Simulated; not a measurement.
# Mg2Ge (Fm-3m): a band-gap study from PBE to G0W0 at the band limit

Aim: a best estimate of the quasiparticle gap of Mg2Ge (Fm-3m), with each correction and its cost laid out.

Main program and level: unnamed code; density functionals, hybrids, G0W0, plane waves, PAW.

This is a report of a sequence of runs, with most program output left out.

The database entry behind the starting cell differs from later determinations by our own check (0.1 to 0.3 % short, probably kX units), so it need not match the best structure at ambient conditions.

In doubt: masses and optical values from hybrid runs of this build are listed as unsure (step 13), which bears on the screening that GW takes from such a start.

## (1) Starting point

Symmetry: Fm-3m, No. 225, cubic system. Conventional cell: a = 6.378 Å, b = 6.378 Å, c = 6.378 Å, α = 90.00°, β = 90.00°, γ = 90.00°. Nearest to Mg lie 4 Ge at 2.76 Å. Ge has 8 Mg at 2.76 Å nearest. Farther neighbours are not listed.

The cell and positions come from the Crystallography Open Database and are kept as given unless a step says otherwise.

## (2) PBE bands

Levels along a band path, at the cheap level, show where the edges lie and whether the meshes to come will hold them.

This step: DFT, PBE, plane waves, PAW; PAW set soft_1.

input.yaml reads:

```yaml
crystal:
  lattice:
    - [0.0, 3.189, 3.189]
    - [3.189, 0.0, 3.189]
    - [3.189, 3.189, 0.0]
  atoms:
    - { symbol: Mg, position: [0.25, 0.25, 0.25] }
    - { symbol: Mg, position: [0.75, 0.75, 0.75] }
    - { symbol: Ge, position: [0.0, 0.0, 0.0] }
kpoints:
  mp_grid: { grid: [6, 6, 6] }
  band_path:
    path:
      - [[0.0, 0.0, 0.0], [0.5, 0.0, 0.5], [0.625, 0.25, 0.625]]
      - [[0.375, 0.375, 0.75], [0.0, 0.0, 0.0], [0.5, 0.5, 0.5], [0.5, 0.25, 0.75], [0.5, 0.0, 0.5]]
    npoints: 10
hamiltonian:
  xc: pbe
  pseudopotentials: { kind: paw, paw: { folder: soft_1 } }
scf:
  occupations: { method: fermi_dirac, width: 0.02 }
  n_extra_bands: 5
output:
  eigenvalues: true
```

Command:

```
> dft run input.yaml --threads 24 --pin off --max-ram 82944MiB --backend cuda --events-out ev --progress --plain --runs-dir out --devices 1 --max-vram 78GiB
```

Elapsed: 1.3 s, on 1 × NVIDIA GB200 (shared by 2 runs) with 24 threads of Arm Neoverse V2, shared host; peak memory 1.1 GiB; 1.9 s of CPU time.

This step gave:

- filled bands: 17
- gap: 0.1388 eV
- valence top at: Γ
- conduction bottom at: X
- least direct gap: 1.057 eV

The gap is indirect, with the least direct gap 0.92 eV higher.

The electronic bands at the labelled points (eV, zero at the top of the highest nominally filled band):

```csv
point,band 14,band 15,band 16,band 17,band 18,band 19,band 20,band 21
Γ,-9.76,0.00,0.00,0.00,1.06,2.82,2.82,2.82
halfway,-9.09,-2.73,-1.29,-1.29,1.38,1.75,5.12,5.12
X,-8.05,-4.54,-2.01,-2.01,0.14,0.55,7.91,7.91
halfway,-8.04,-4.43,-2.66,-1.93,0.38,1.36,7.19,7.22
U,-8.07,-4.10,-3.51,-1.68,0.71,3.13,6.05,6.09
jump to K,-8.07,-4.10,-3.51,-1.68,0.71,3.13,6.05,6.09
halfway,-9.03,-3.16,-2.00,-0.40,2.29,3.61,3.67,3.71
Γ,-9.76,0.00,0.00,0.00,1.06,2.82,2.82,2.82
halfway,-9.26,-3.00,-0.45,-0.45,1.41,3.26,3.26,4.79
L,-8.51,-4.86,-0.73,-0.73,1.02,2.76,2.76,4.83
halfway,-8.29,-4.46,-2.60,-1.51,2.26,2.38,4.72,5.32
W,-8.02,-3.68,-3.68,-2.71,2.78,3.74,3.79,3.79
halfway,-8.03,-4.32,-2.72,-2.42,1.13,1.65,5.87,6.34
X,-8.05,-4.54,-2.01,-2.01,0.14,0.55,7.91,7.91
```

## (3) LDA

A second semilocal functional shows how much of the gap hangs on that choice alone.

This step: DFT, LDA, plane waves, PAW; PAW set soft_1.

input.yaml, the sections that differ from step 2:

```yaml
kpoints:
  mp_grid: { grid: [6, 6, 6] }
  band_path:
    path:
      - [0.0, 0.0, 0.0]
      - [0.5, 0.0, 0.5]
      - [0.625, 0.25, 0.625]
      - [0.375, 0.375, 0.75]
      - [0.5, 0.5, 0.5]
      - [0.5, 0.25, 0.75]
    npoints: 1
hamiltonian:
  xc: lda
  pseudopotentials: { kind: paw, paw: { folder: soft_1 }, xc_functional: pbe }
scf:
  occupations: { method: fixed }
  n_extra_bands: 5
# crystal, output: as in step 2
```

Wall time 1.4 s (1 × NVIDIA GB200 (shared by 2 runs) with 24 threads); peak memory 1 GiB; 1.6 s of CPU time.

Numbers from this step:

* gap: 0.1282 eV
* valence top at: Γ
* conduction bottom at: X
* least direct gap: 0.9080 eV

The gap stands −0.01 eV against PBE.

## (4) PBEsol

This step: DFT, PBEsol, plane waves, PAW; PAW set soft_1.

input.yaml, as its differences from that of step 3:

```diff
@@ -21,3 +21,3 @@
 hamiltonian:
-  xc: lda
+  xc: pbesol
   pseudopotentials: { kind: paw, paw: { folder: soft_1 }, xc_functional: pbe }
```

It took 1.4 s on 1 × NVIDIA GB200 (shared by 2 runs) with 24 threads; peak memory 1.1 GiB; 1.8 s of CPU time.

This step gave:

```yaml
gap: 0.07732 eV
valence_top_at: Γ
conduction_bottom_at: X
least_direct_gap: 0.9939 eV
```

The gap stands −0.06 eV against PBE.

## (5) PBE+SOC

Spin-orbit coupling can split or shift the edges; a non-collinear run measures by how much.

This step: DFT, PBE with spin-orbit coupling, plane waves, PAW; PAW set soft_1.

input.yaml, the sections that differ from step 4:

```yaml
hamiltonian:
  xc: pbe
  pseudopotentials: { kind: paw_fr, paw: { folder: soft_1 } }
scf:
  occupations: { method: fermi_dirac, width: 0.02 }
  n_extra_bands: 10
magnetization:
  noncollinear: true
  spin_orbit: true
# crystal, kpoints, output: as in step 4
```

It took 2.3 s on 1 × NVIDIA GB200 (shared by 2 runs) with 24 threads; peak memory 1.1 GiB; 4.2 s of CPU time.

Numbers from this step:

* gap: 0.07594 eV
* valence top at: Γ
* conduction bottom at: X
* least direct gap: 0.9945 eV

The gap stands −0.06 eV against PBE.

## (6) HSE06

HSE06 mixes in a quarter of exact exchange at short range. Exchange couples all pairs of k points, which makes a full band path dear, so levels are read on the mesh and at chosen points.

This step: DFT, HSE06, plane waves, PAW; PAW set soft_1.

input.yaml, the sections that differ from step 5:

```yaml
kpoints:
  mp_grid: { grid: [4, 4, 4] }
  band_path:
    path:
      - [0.0, 0.0, 0.0]
      - [0.5, 0.0, 0.5]
      - [0.625, 0.25, 0.625]
      - [0.375, 0.375, 0.75]
      - [0.5, 0.5, 0.5]
      - [0.5, 0.25, 0.75]
    npoints: 1
hamiltonian:
  xc: hse06
  pseudopotentials: { kind: paw, paw: { folder: soft_1 } }
scf:
  occupations: { method: fixed }
  n_extra_bands: 5
# crystal, output: as in step 5
# magnetization: removed
```

It took 3.7 s on 1 × NVIDIA GB200 (shared by 2 runs) with 24 threads; peak memory 1.1 GiB; 10 s of CPU time.

Numbers from this step:

```
gap                  : 0.5214 eV
valence top at       : Γ
conduction bottom at : X
least direct gap     : 1.756 eV
```

The gap stands +0.38 eV against PBE.

## (7) PBE0

PBE0 differs from HSE06 by long-range exchange, so the pair shows what that tail is worth.

This step: DFT, PBE0, plane waves, PAW; PAW set soft_1.

input.yaml, as its differences from that of step 6:

```diff
@@ -21,3 +21,3 @@
 hamiltonian:
-  xc: hse06
+  xc: pbe0
   pseudopotentials: { kind: paw, paw: { folder: soft_1 } }
```

Elapsed: 3.5 s, on 1 × NVIDIA GB200 (shared by 2 runs) with 24 threads; peak memory 1.2 GiB.

Numbers from this step:

* gap: 1.148 eV
* valence top at: Γ
* conduction bottom at: X
* least direct gap: 2.385 eV

The gap stands +1.01 eV against PBE.

## (8) DDH-PBE0

Here the share of exact exchange is set once to one over ε∞ of the semilocal ground state, the screening that GW applies at long range.

This step: DFT, dielectric-dependent PBE0 (fraction 1/eps_inf of PBE), plane waves, PAW; PAW set soft_1.

input.yaml, as its differences from that of step 7:

```diff
@@ -9,2 +9,3 @@
     - { symbol: Ge, position: [0.0, 0.0, 0.0] }
+  host: atoms
 kpoints:
@@ -21,3 +22,6 @@
 hamiltonian:
-  xc: pbe0
+  xc:
+    exchange: pbe
+    correlation: pbe
+    exx: { coeff: inverse_dielectric }
   pseudopotentials: { kind: paw, paw: { folder: soft_1 } }
```

Elapsed: 7.2 s, on 1 × NVIDIA GB200 (shared by 2 runs) with 24 threads; peak memory 1.4 GiB; 21 s of CPU time.

This step gave:

| Property | Result |
| --- | --- |
| gap | 0.3533 eV |
| valence top at | Γ |
| conduction bottom at | X |
| least direct gap | 1.365 eV |
| exact-exchange fraction | 0.06084 |

The gap stands +0.21 eV against PBE; the share of exchange is 0.061, one over an ε∞ of 16.4.

## (9) Dielectric tensor

ε∞ sets how strongly the crystal screens. Perturbation theory gives it with local fields and without a sum over empty bands.

This step: dielectric response by perturbation theory, PBE, plane waves, PAW; PAW set soft_1.

input.yaml reads:

```yaml
crystal:
  lattice:
    - [0.0, 3.189, 3.189]
    - [3.189, 0.0, 3.189]
    - [3.189, 3.189, 0.0]
  atoms:
    - { symbol: Mg, position: [0.25, 0.25, 0.25] }
    - { symbol: Mg, position: [0.75, 0.75, 0.75] }
    - { symbol: Ge, position: [0.0, 0.0, 0.0] }
kpoints:
  mp_grid: { grid: [6, 6, 6] }
hamiltonian:
  xc: pbe
  pseudopotentials: { kind: paw, paw: { folder: soft_1 } }
scf:
  occupations: { method: fixed }
dielectric: {}
```

The job ended after 9.3 s (1 × NVIDIA GB200 (shared by 2 runs) with 24 threads; peak memory 1.5 GiB).

Numbers from this step:

```yaml
stated_error_of_eps_infinity: 0.055
```

One over ε∞ averages 0.06, well under the quarter of exact exchange in PBE0, which by this rule of thumb may open the gap too far, though a start with so narrow a gap overstates ε∞.

High-frequency dielectric tensor:

```
16.42  0.00  0.00
 0.00 16.42  0.00
 0.00  0.00 16.42
```

## (10) G0W0, 4×4×4 mesh, 68 empty bands, screening to 60 eV, PAW set soft_1 files

Now the one-shot GW correction: screening in the RPA, then the self-energy of the levels asked for. This step takes PAW set soft_1 files.

This step: G0W0 on PBE, plane waves, PAW; PAW set soft_1.

input.yaml, the sections that differ from step 9:

```yaml
kpoints:
  mp_grid: { grid: [4, 4, 4] }
gw:
  n_empty_bands: 68
  ecut_chi: 60
  qp_bands: [v2, c2]
  qp_kpoints: band_edges
  screening: { model: contour_deformation }
# crystal, hamiltonian, scf: as in step 9
# dielectric: removed
```

It took 2.4 s on 1 × NVIDIA GB200 (shared by 2 runs) with 24 threads; peak memory 1.2 GiB; 4.3 s of CPU time.

This step gave:

* bands summed: 85
* RPA ε∞ on this mesh (eigenvalues): 37.73, 37.73, 37.73
* plane waves in the screening matrix: 65
* G0W0 gap on the mesh: 0.2895 eV
* k of the valence top: 0, 0, 0
* k of the conduction bottom: 0, -0.5, -0.5
* starting gap on the mesh: 0.1062 eV
* least direct G0W0 gap on the computed points: 1.663 eV

The gap on the mesh goes from 0.11 eV to 0.29 eV, a correction of +0.18 eV. Between the two edge states, bare exchange in place of the xc potential would open the gap by 4.61 eV, and correlation takes back 4.43 eV. The start differs from the 0.14 eV found before because the density comes from another mesh.

## (11) G0W0, 4×4×4 mesh, 193 empty bands, screening to 120 eV, PAW set soft_1 files

Another rung: the empty bands reach about as high as the screening cutoff, so the two stay in balance.

input.yaml, as its differences from that of step 10:

```diff
@@ -17,4 +17,4 @@
 gw:
-  n_empty_bands: 68
-  ecut_chi: 60
+  n_empty_bands: 193
+  ecut_chi: 120
   qp_bands: [v2, c2]
```

Wall time 2.6 s (1 × NVIDIA GB200 (shared by 2 runs) with 24 threads); peak memory 1.2 GiB.

Numbers from this step:

```
bands summed                                 : 210
RPA ε∞ on this mesh (eigenvalues)            : 37.80, 37.80, 37.80
plane waves in the screening matrix          : 181
G0W0 gap on the mesh                         : 0.4563 eV
k of the valence top                         : 0, 0, 0
k of the conduction bottom                   : 0, -0.5, -0.5
starting gap on the mesh                     : 0.1062 eV
least direct G0W0 gap on the computed points : 1.665 eV
```

Against the run with 4×4×4 mesh, 68 empty bands, screening to 60 eV, PAW set soft_1 files, the gap moves by +0.17 eV.

## (12) G0W0, 4×4×4 mesh, 416 empty bands, screening to 200 eV, PAW set soft_1 files

input.yaml, as its differences from that of step 11:

```diff
@@ -17,4 +17,4 @@
 gw:
-  n_empty_bands: 193
-  ecut_chi: 120
+  n_empty_bands: 416
+  ecut_chi: 200.0
   qp_bands: [v2, c2]
```

Run time: 3.9 s. Hardware: 1 × NVIDIA GB200 (shared by 2 runs) with 24 threads; peak memory 1.5 GiB; 9.4 s of CPU time.

This step gave:

```yaml
bands_summed: 433
rpa_eps_infinity_on_this_mesh_eigenvalues: 37.81, 37.81, 37.81
plane_waves_in_the_screening_matrix: 411
q_points_in_the_mesh: 64
g0w0_gap_on_the_mesh: 0.5186 eV
k_of_the_valence_top: 0, 0, 0
k_of_the_conduction_bottom: 0, -0.5, -0.5
starting_gap_on_the_mesh: 0.1062 eV
z_at_the_valence_top: 0.7537
z_at_the_conduction_bottom: 0.7673
least_direct_g0w0_gap_on_the_computed_points: 1.604 eV
```

Against the run with 4×4×4 mesh, 193 empty bands, screening to 120 eV, PAW set soft_1 files, the gap moves by +0.06 eV.

Limits: finite bands, cutoff and mesh; mesh may overstate the screening; no spin-orbit coupling; coarse k mesh. v1 is the top filled band, c1 the lowest empty one. Levels before and after the correction, in eV, zero at the valence-band top of each column:

```csv
,conduction bottom,valence top
Kohn-Sham,0.11,0.00
G0W0,0.52,0.00
```

```csv
,level,occupation,energy (eV)
Kohn-Sham,Γ v2-v1,2,0.000
Kohn-Sham,Γ c1,0,1.051
Kohn-Sham,Γ c2,0,2.788
Kohn-Sham,(0 -0.5 -0.5) v2-v1,2,-2.027
Kohn-Sham,(0 -0.5 -0.5) c1,0,0.106
Kohn-Sham,(0 -0.5 -0.5) c2,0,0.514
G0W0,Γ v2-v1,2,0.000
G0W0,Γ c1,0,1.604
G0W0,Γ c2,0,3.326
G0W0,(0 -0.5 -0.5) v2-v1,2,-2.033
G0W0,(0 -0.5 -0.5) c1,0,0.519
G0W0,(0 -0.5 -0.5) c2,0,1.053
```

The parts of the quasiparticle energy at the two band edges (eV; QP = start + Σx + Σc − Vxc):

```csv
run,edge,start,Σx,Σc,Vxc,Z,QP
85 bands,valence top,6.94,-13.12,1.09,-11.80,0.75,6.71
85 bands,conduction bottom,7.04,-5.08,-3.34,-8.38,0.77,7.00
210 bands,valence top,6.94,-13.12,0.81,-11.80,0.75,6.44
210 bands,conduction bottom,7.04,-5.08,-3.45,-8.38,0.77,6.89
433 bands,valence top,6.94,-13.12,0.71,-11.80,0.75,6.34
433 bands,conduction bottom,7.04,-5.08,-3.48,-8.38,0.77,6.86
```

## (13) G0W0@HSE06, 4×4×4 mesh, 193 empty bands, screening to 120 eV, PAW set soft_1 files

One-shot GW remembers its start. Another functional's orbitals and levels show by how much. Bands and cutoff differ from the step before, so it is read against an earlier run that matches them.

This step: G0W0 on HSE06, plane waves, PAW; PAW set soft_1.

input.yaml, as its differences from that of step 12:

```diff
@@ -12,3 +12,3 @@
 hamiltonian:
-  xc: pbe
+  xc: hse06
   pseudopotentials: { kind: paw, paw: { folder: soft_1 } }
@@ -17,4 +17,4 @@
 gw:
-  n_empty_bands: 416
-  ecut_chi: 200.0
+  n_empty_bands: 193
+  ecut_chi: 120
   qp_bands: [v2, c2]
```

Wall time 6.9 s (1 × NVIDIA GB200 (shared by 2 runs) with 24 threads); peak memory 1.3 GiB.

This step gave:

* bands summed: 210
* RPA ε∞ on this mesh (eigenvalues): 20.61, 20.61, 20.61
* plane waves in the screening matrix: 181
* G0W0 gap on the mesh: 0.6356 eV
* k of the valence top: 0, 0, 0
* k of the conduction bottom: 0, -0.5, -0.5
* starting gap on the mesh: 0.5213 eV
* least direct G0W0 gap on the computed points: 1.965 eV

Against the run with 4×4×4 mesh, 193 empty bands, screening to 120 eV, PAW set soft_1 files on PBE, the gap moves by +0.18 eV, while the start moved by +0.42 eV.

[end of part 1 of 2]

[Paths, hosts, dates, memory and timing lines, banners, echoed tables and standing remarks are left out of the program output.]

[Logs are printed without paths, hosts, clocks, repeated set-up lines and the standing remarks that a program may print on its own settings, such as how far it seeks lower states.]

[Runs of the session that timed out or met a known fault of the program may be left out.]

[Cells called generated may have been cut or substituted from an entry of the Crystallography Open Database or the Materials Project.]

[Hosts, paths, dates, database ids (printed as entryN), source tags and the programs' standing remarks are cut or masked in the printed files.]
